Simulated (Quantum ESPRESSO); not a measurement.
## Angle-resolved view of monolayer SnO, strain -4 %

How far below the vacuum do the levels of monolayer SnO, strain -4 % lie, and where along the normal do they sit? Spin–orbit coupling is left out of the bands unless a step names it.

Method: DFT, PBEsol, plane waves, ultrasoft GBRV pseudopotentials, scalar-relativistic, in Quantum ESPRESSO 7.5.

## Step 1: The starting structure

The cell holds 4 atoms: 2 Sn and 2 O. Its edges and angles: a = 3.647 Å, b = 3.647 Å, c = 17.736 Å, α = 90.0°, β = 90.0°, γ = 82.3°. It derives from SnO. How the cell was made: sheets cut from a layered crystal; 1 sheet; biaxial strain (%): -4. Regions: L1, 1 atom (1 Sn); L2, 2 atoms (2 O); L3, 1 atom (1 Sn). Vacuum lies along c.

## Step 2: Relaxing the atoms

The cut or typed positions aren't at rest, and spectra shift with geometry, so the relaxation comes first. A dispersion term is on.

File relax.in:

```
&control
  calculation = 'relax'
  prefix = 'pes'
  outdir = './tmp'
  pseudo_dir = './pp'
  tprnfor = .true.
  nstep = 45
  forc_conv_thr = 0.00117
/
&system
  ibrav = 0
  nat = 4
  ntyp = 2
  ecutwfc = 40.0
  ecutrho = 200.0
  occupations = 'smearing'
  nbnd = 28
  smearing = 'fd'
  degauss = 0.00147
  vdw_corr = 'dft-d3'
  dftd3_version = 4
/
&electrons
  conv_thr = 2.4e-08
  mixing_beta = 0.3
  electron_maxstep = 120
  mixing_mode = 'local-TF'
/
&ions
/
ATOMIC_SPECIES
Sn 118.7100 sn_pbesol_v1.4.uspp.F.UPF
O 15.9990 o_pbesol_v1.2.uspp.F.UPF
CELL_PARAMETERS angstrom
 3.646686079 -0.000000000 0.000000000
 0.487653536 3.613933230 0.000000000
 0.000000000 0.000000000 17.735520000
ATOMIC_POSITIONS crystal
Sn 0.000000000 0.000000000 0.577119814
O 0.930000000 0.570000000 0.501880971
O 0.570000000 0.930000000 0.501880971
Sn 0.559000000 0.559000000 0.422880186
K_POINTS automatic
6 6 1 0 0 0
```

Command:

```sh
> OMP_NUM_THREADS=1 mpirun -n 4 pw.x -nk 4 -in relax.in > relax.out
```

What it wrote:

```text
Program PWSCF v.7.5 starts

     This program is part of the open-source Quantum ESPRESSO suite
     for quantum simulation of materials; please cite
         "P. Giannozzi et al., J. Phys.:Condens. Matter 21 395502 (2009);
         "P. Giannozzi et al., J. Phys.:Condens. Matter 29 465901 (2017);
         "P. Giannozzi et al., J. Chem. Phys. 152 154105 (2020);
          URL
     in publications or presentations arising from this work. More details at

     Parallel version (MPI & OpenMP), running on       4 processor cores
     Number of MPI processes:                 4
     Threads/MPI process:                     1

     MPI processes distributed on     1 nodes
     133197 MiB available memory on the printing compute node when the environment starts

     Current dimensions of program PWSCF are:
     Max number of different atomic species (ntypx) = 10
     Max number of k-points (npk) =  40000
     Max angular momentum in pseudopotentials (lmaxx) =  4

     K-points division:     npool     =       4
     Subspace diagonalization in iterative solution of the eigenvalue problem:
     a serial algorithm will be used

     G-vector sticks info
     --------------------
     sticks:   dense  smooth     PW     G-vecs:    dense   smooth      PW
     Sum         751     595    177                75425    53857    8845

     Using Slab Decomposition

     bravais-lattice index     =            0
     lattice parameter (alat)  =       6.8912  a.u.
     unit-cell volume          =    1577.3172 (a.u.)^3
     number of atoms/cell      =            4
     number of atomic types    =            2
     number of electrons       =        40.00
     number of Kohn-Sham states=           28
     kinetic-energy cutoff     =      40.0000  Ry
     charge density cutoff     =     200.0000  Ry
     scf convergence threshold =      2.4E-08
     mixing beta               =       0.3000
     number of iterations used =            8  local-TF  mixing
     energy convergence thresh.=      1.0E-04
     force convergence thresh. =      1.2E-03
     Exchange-correlation= SLA  PW   PSX  PSC
                           (   1   4  10   8   0   0   0)
     nstep                     =           45

     celldm(1)=   6.891238  celldm(2)=   0.000000  celldm(3)=   0.000000
     celldm(4)=   0.000000  celldm(5)=   0.000000  celldm(6)=   0.000000

     crystal axes: (cart. coord. in units of alat)
               a(1) = (   1.000000  -0.000000   0.000000 )
               a(2) = (   0.133725   0.991018   0.000000 )
               a(3) = (   0.000000   0.000000   4.863462 )

     reciprocal axes: (cart. coord. in units 2 pi/alat)
               b(1) = (  1.000000 -0.134937  0.000000 )
               b(2) = (  0.000000  1.009063 -0.000000 )
               b(3) = ( -0.000000  0.000000  0.205615 )

     PseudoPot. # 1 for Sn read from file:
     ./pp/sn_pbesol_v1.4.uspp.F.UPF
     Pseudo is Ultrasoft + core correction, Zval = 14.0
     Generated by new atomic code, or converted to UPF format
     Using radial grid of  891 points,  6 beta functions with:
                l(1) =   0
                l(2) =   0
                l(3) =   1
                l(4) =   1
                l(5) =   2
                l(6) =   2
     Q(r) pseudized with  8 coefficients,  rinner =    1.350   1.350   1.350
                                                       1.350   1.350

     PseudoPot. # 2 for O  read from file:
     ./pp/o_pbesol_v1.2.uspp.F.UPF
     Pseudo is Ultrasoft + core correction, Zval =  6.0
     Generated by new atomic code, or converted to UPF format
     Using radial grid of  737 points,  5 beta functions with:
                l(1) =   0
                l(2) =   0
                l(3) =   1
                l(4) =   1
                l(5) =   2
     Q(r) pseudized with  8 coefficients,  rinner =    0.900   0.900   0.900
                                                       0.900   0.900

     atomic species   valence    mass     pseudopotential
     Sn               14.00   118.71000     Sn( 1.00)
     O                 6.00    15.99900     O ( 1.00)

     No symmetry found

   Cartesian axes

     site n.     atom                  positions (alat units)
         1        Sn     tau(   1) = (   0.0000000   0.0000000   2.8068004  )
         2        O      tau(   2) = (   1.0062233   0.5648805   2.4408791  )
         3        O      tau(   3) = (   0.6943644   0.9216472   2.4408791  )
         4        Sn     tau(   4) = (   0.6337523   0.5539793   2.0566618  )

     --------------------------------------------
     DFT-D3 Dispersion Correction (3-body terms):
     --------------------------------------------
       Reference C6 values for interpolation:

         atom   Coordination number   C6
         O          0.000            31.01
         O          0.993            25.63
         O          1.989            20.74
         Sn         0.000          1255.14
         Sn         0.951          1084.09
         Sn         1.950          1010.83
         Sn         2.926           818.29
         Sn         3.912           672.20

       Values used:

         atom   Coordination number  R0_AB[au]  C6      C8
         Sn         4.763            3.957    672.21  84369.48
         O          3.242            2.345     20.74    418.58
         O          3.242            2.345     20.74    418.58
         Sn         4.158            3.957    672.60  84419.32

         Molecular C6 ( Ry / a.u.^6 ) =      3651.10

     number of k points=    20  Fermi-Dirac smearing, width (Ry)=  0.0015
                       cart. coord. in units 2pi/alat
        k(    1) = (   0.0000000   0.0000000   0.0000000), wk =   0.0555556
        k(    2) = (   0.0000000   0.1681772   0.0000000), wk =   0.1111111
        k(    3) = (   0.0000000   0.3363543   0.0000000), wk =   0.1111111
        k(    4) = (   0.0000000  -0.5045315   0.0000000), wk =   0.0555556
        k(    5) = (   0.1666667  -0.0224895   0.0000000), wk =   0.1111111
        k(    6) = (   0.1666667   0.1456876   0.0000000), wk =   0.1111111
        k(    7) = (   0.1666667   0.3138648   0.0000000), wk =   0.1111111
        k(    8) = (   0.1666667  -0.5270210   0.0000000), wk =   0.1111111
        k(    9) = (   0.1666667  -0.3588438   0.0000000), wk =   0.1111111
        k(   10) = (   0.1666667  -0.1906667   0.0000000), wk =   0.1111111
        k(   11) = (   0.3333333  -0.0449790   0.0000000), wk =   0.1111111
        k(   12) = (   0.3333333   0.1231981   0.0000000), wk =   0.1111111
        k(   13) = (   0.3333333   0.2913753   0.0000000), wk =   0.1111111
[...]
Sn               0.5209551449        0.5209547257        0.4325543539

     XML data file
     NEW-OLD atomic charge density approx. for the potential

[...]
per-process dynamical memory:    95.4 Mb

     Self-consistent Calculation

[...]
End of self-consistent calculation

[...]
k = 0.1667 0.3139 0.0000 (  6734 PWs)   bands (ev):

[...]
k = 0.3333 0.1232 0.0000 (  6734 PWs)   bands (ev):

[...]
k = 0.3333 0.2914 0.0000 (  6774 PWs)   bands (ev):

[...]
k = 0.3333-0.5495 0.0000 (  6766 PWs)   bands (ev):

[...]
k = 0.3333-0.3813 0.0000 (  6793 PWs)   bands (ev):

[...]
k = 0.3333-0.2132 0.0000 (  6742 PWs)   bands (ev):

[...]
k =-0.5000 0.0675 0.0000 (  6736 PWs)   bands (ev):

[...]
k =-0.5000 0.2356 0.0000 (  6754 PWs)   bands (ev):

[...]
k =-0.5000 0.4038 0.0000 (  6766 PWs)   bands (ev):

[...]
k =-0.5000-0.4371 0.0000 (  6752 PWs)   bands (ev):

[...]
the Fermi energy is     0.0549 ev

!    total energy              =    -382.34499618 Ry
[...]
smearing contrib. (-TS)   =       0.00000000 Ry
     internal energy E=F+TS    =    -382.34499618 Ry

     The total energy is F=E-TS. E is the sum of the following terms:
     one-electron contribution =   -1591.91671583 Ry
     hartree contribution      =     810.23257087 Ry
     xc contribution           =     -99.68055129 Ry
     ewald contribution        =     499.05462547 Ry
     DFT-D3 Dispersion         =      -0.03492538 Ry

     convergence has been achieved in  10 iterations

[...]
Forces acting on atoms (cartesian axes, Ry/au):

     atom    1 type  1   force =     0.00611101    0.00534164    0.00519306
     atom    2 type  2   force =     0.00451264   -0.00514296    0.00108234
     atom    3 type  2   force =    -0.00449358    0.00515911    0.00108187
     atom    4 type  1   force =    -0.00613007   -0.00535779   -0.00735726

     Total force =     0.017585     Total SCF correction =     0.000137
     Energy error            =      7.7E-04 Ry
     Gradient error          =      7.4E-03 Ry/Bohr

     number of scf cycles    =   8
     number of bfgs steps    =   7

     energy             old  =    -382.3442272089 Ry
     energy             new  =    -382.3449961799 Ry

     CASE: energy            _new < energy            _old

     new trust radius        =       0.0381148035 bohr
     new conv_thr            =       0.0000000015 Ry

ATOMIC_POSITIONS (crystal)
Sn               0.0099449970        0.0099454279        0.5696367240
O                1.0159113970        0.5157078187        0.5009481198
O                0.5157078714        1.0159115132        0.5009481841
Sn               0.5174357346        0.5174352402        0.4322289142

     XML data file
     NEW-OLD atomic charge density approx. for the potential

[...]
per-process dynamical memory:    95.4 Mb

     Self-consistent Calculation

[...]
total energy              =    -382.34536480 Ry
     estimated scf accuracy    <       0.00003355 Ry

     iteration #  3     ecut=    40.00 Ry     beta= 0.30
     Davidson diagonalization with overlap
     ethr =  8.39E-08,  avg # of iterations =  2.0

     negative rho (up, down):  2.891E-04 0.000E+00

     total cpu time spent up to now is      192.2 secs

     total energy              =    -382.34536787 Ry
     estimated scf accuracy    <       0.00000396 Ry

     iteration #  4     ecut=    40.00 Ry     beta= 0.30
     Davidson diagonalization with overlap
     ethr =  9.91E-09,  avg # of iterations =  3.8

     negative rho (up, down):  2.888E-04 0.000E+00

     total cpu time spent up to now is      193.9 secs

     total energy              =    -382.34536883 Ry
     estimated scf accuracy    <       0.00000077 Ry

     iteration #  5     ecut=    40.00 Ry     beta= 0.30
     Davidson diagonalization with overlap
     ethr =  1.93E-09,  avg # of iterations =  3.2

     negative rho (up, down):  2.775E-04 0.000E+00

     total cpu time spent up to now is      195.6 secs

     total energy              =    -382.34536894 Ry
     estimated scf accuracy    <       0.00000049 Ry

     iteration #  6     ecut=    40.00 Ry     beta= 0.30
     Davidson diagonalization with overlap
     ethr =  1.22E-09,  avg # of iterations =  2.0

     negative rho (up, down):  2.734E-04 0.000E+00

     total cpu time spent up to now is      197.1 secs

     total energy              =    -382.34536899 Ry
     estimated scf accuracy    <       0.00000017 Ry

     iteration #  7     ecut=    40.00 Ry     beta= 0.30
     Davidson diagonalization with overlap
     ethr =  4.29E-10,  avg # of iterations =  2.0

     negative rho (up, down):  2.509E-04 0.000E+00

     total cpu time spent up to now is      198.6 secs

     total energy              =    -382.34536903 Ry
     estimated scf accuracy    <       0.00000007 Ry

     iteration #  8     ecut=    40.00 Ry     beta= 0.30
     Davidson diagonalization with overlap
     ethr =  1.65E-10,  avg # of iterations =  2.2

     negative rho (up, down):  2.427E-04 0.000E+00

     total cpu time spent up to now is      200.2 secs

     total energy              =    -382.34536906 Ry
     estimated scf accuracy    <       0.00000002 Ry

     iteration #  9     ecut=    40.00 Ry     beta= 0.30
     Davidson diagonalization with overlap
     ethr =  4.04E-11,  avg # of iterations =  2.6

     negative rho (up, down):  2.371E-04 0.000E+00

     total cpu time spent up to now is      201.8 secs

     total energy              =    -382.34536909 Ry
     estimated scf accuracy    <          2.8E-09 Ry

     iteration # 10     ecut=    40.00 Ry     beta= 0.30
     Davidson diagonalization with overlap
     ethr =  6.95E-12,  avg # of iterations =  3.5

     negative rho (up, down):  2.326E-04 0.000E+00

     total cpu time spent up to now is      203.3 secs

     End of self-consistent calculation

          k = 0.0000 0.0000 0.0000 (  6709 PWs)   bands (ev):

[...]
k = 0.0000 0.1682 0.0000 (  6711 PWs)   bands (ev):

[...]
k = 0.0000 0.3364 0.0000 (  6713 PWs)   bands (ev):

[...]
5.3085   5.6278   5.6903   6.6507

          k = 0.0000-0.5045 0.0000 (  6736 PWs)   bands (ev):

[...]
6.2199   6.2612   6.6400   6.6554

          k = 0.1667-0.0225 0.0000 (  6711 PWs)   bands (ev):

[...]
4.5690   4.9790   5.0613   5.7022

          k = 0.1667 0.1457 0.0000 (  6713 PWs)   bands (ev):

[...]
4.5929   4.8296   4.8692   5.8782

          k = 0.1667 0.3139 0.0000 (  6734 PWs)   bands (ev):

[...]
4.9813   5.5292   5.8366   5.9633

          k = 0.1667-0.5270 0.0000 (  6754 PWs)   bands (ev):

[...]
-21.2701 -21.2669 -18.6865 -18.4401  -8.3482  -7.6720  -5.8644  -5.6893
    -4.0925  -3.1404  -1.9895  -1.7840   1.5838   1.8309   4.6974   5.1007
     5.5613   5.6742   6.8419   6.9526

          k = 0.1667-0.3588 0.0000 (  6742 PWs)   bands (ev):

   -21.9235 -21.7187 -21.4365 -21.4244 -21.4121 -21.3929 -21.3521 -21.3045
   -21.2855 -21.2740 -19.2350 -18.0260  -8.7184  -6.4792  -6.4480  -4.9819
    -4.2349  -3.5335  -2.7327  -1.3137   1.5829   2.4885   4.2386   4.5272
     4.6827   5.4917   5.7541   6.3201

          k = 0.1667-0.1907 0.0000 (  6731 PWs)   bands (ev):

   -21.9150 -21.5686 -21.4634 -21.4364 -21.4018 -21.3848 -21.3668 -21.3079
   -21.3043 -21.2876 -19.9016 -17.5758  -8.7776  -6.6141  -5.3937  -5.3372
    -4.3554  -3.3389  -2.8895  -1.3995   2.4472   3.1268   3.3948   4.6766
     4.7132   4.7359   4.9075   5.4588
```

Elapsed: 4.6 min, on 4 MPI ranks of Arm Neoverse V2, shared host.

The steps of the relaxation:

| step | energy less that of the first step (eV) | largest force (eV/Å) |
| --- | --- | --- |
| 1 | 0.0000 | 10.4715 |
| 2 | -2.9991 | 3.1981 |
| 3 | -3.7379 | 2.4048 |
| 4 | -3.9109 | 1.2254 |
| 5 | -3.9733 | 0.6850 |
| 6 | -4.0084 | 0.6558 |
| 7 | -4.0245 | 0.5449 |
| 8 | -4.0350 | 0.2821 |
| 9 | -4.0401 | 0.1836 |
| 10 | -4.0416 | 0.1204 |
| 11 | -4.0422 | 0.0838 |
| 12 | -4.0428 | 0.0578 |
| 13 | -4.0431 | 0.0281 |

The atoms that moved most (Å):

| atom | dx | dy | dz | length |
| --- | --- | --- | --- | --- |
| O2 | 0.283 | -0.200 | -0.017 | 0.347 |
| O3 | -0.161 | 0.307 | -0.017 | 0.347 |
| Sn4 | -0.183 | -0.160 | 0.163 | 0.293 |
| Sn1 | 0.061 | 0.053 | -0.130 | 0.153 |

A gap read on the k-mesh alone can miss the band edges.

Numbers from this step:

```yaml
free_energy: -5202.0768 eV
fermi_energy: 0.06494 eV
gap_on_the_k_mesh: 2.477 eV
```

The relaxation ends 1011 meV an atom lower, with a largest force of 0.028 eV/Å.

[end of part 1 of 5]

[Logs are printed without paths, hosts, clocks, repeated set-up lines and the standing remarks that a program may print on its own settings, such as how far it seeks lower states.]

[Hosts, paths, dates, database ids (printed as entryN), source tags and the programs' standing remarks are cut or masked in the printed files.]

[Maps of the electrostatic potential energy from the unnamed code leave out the sawtooth potential of an applied field or a dipole correction, so their vacuum need not be flat; work functions include it.]
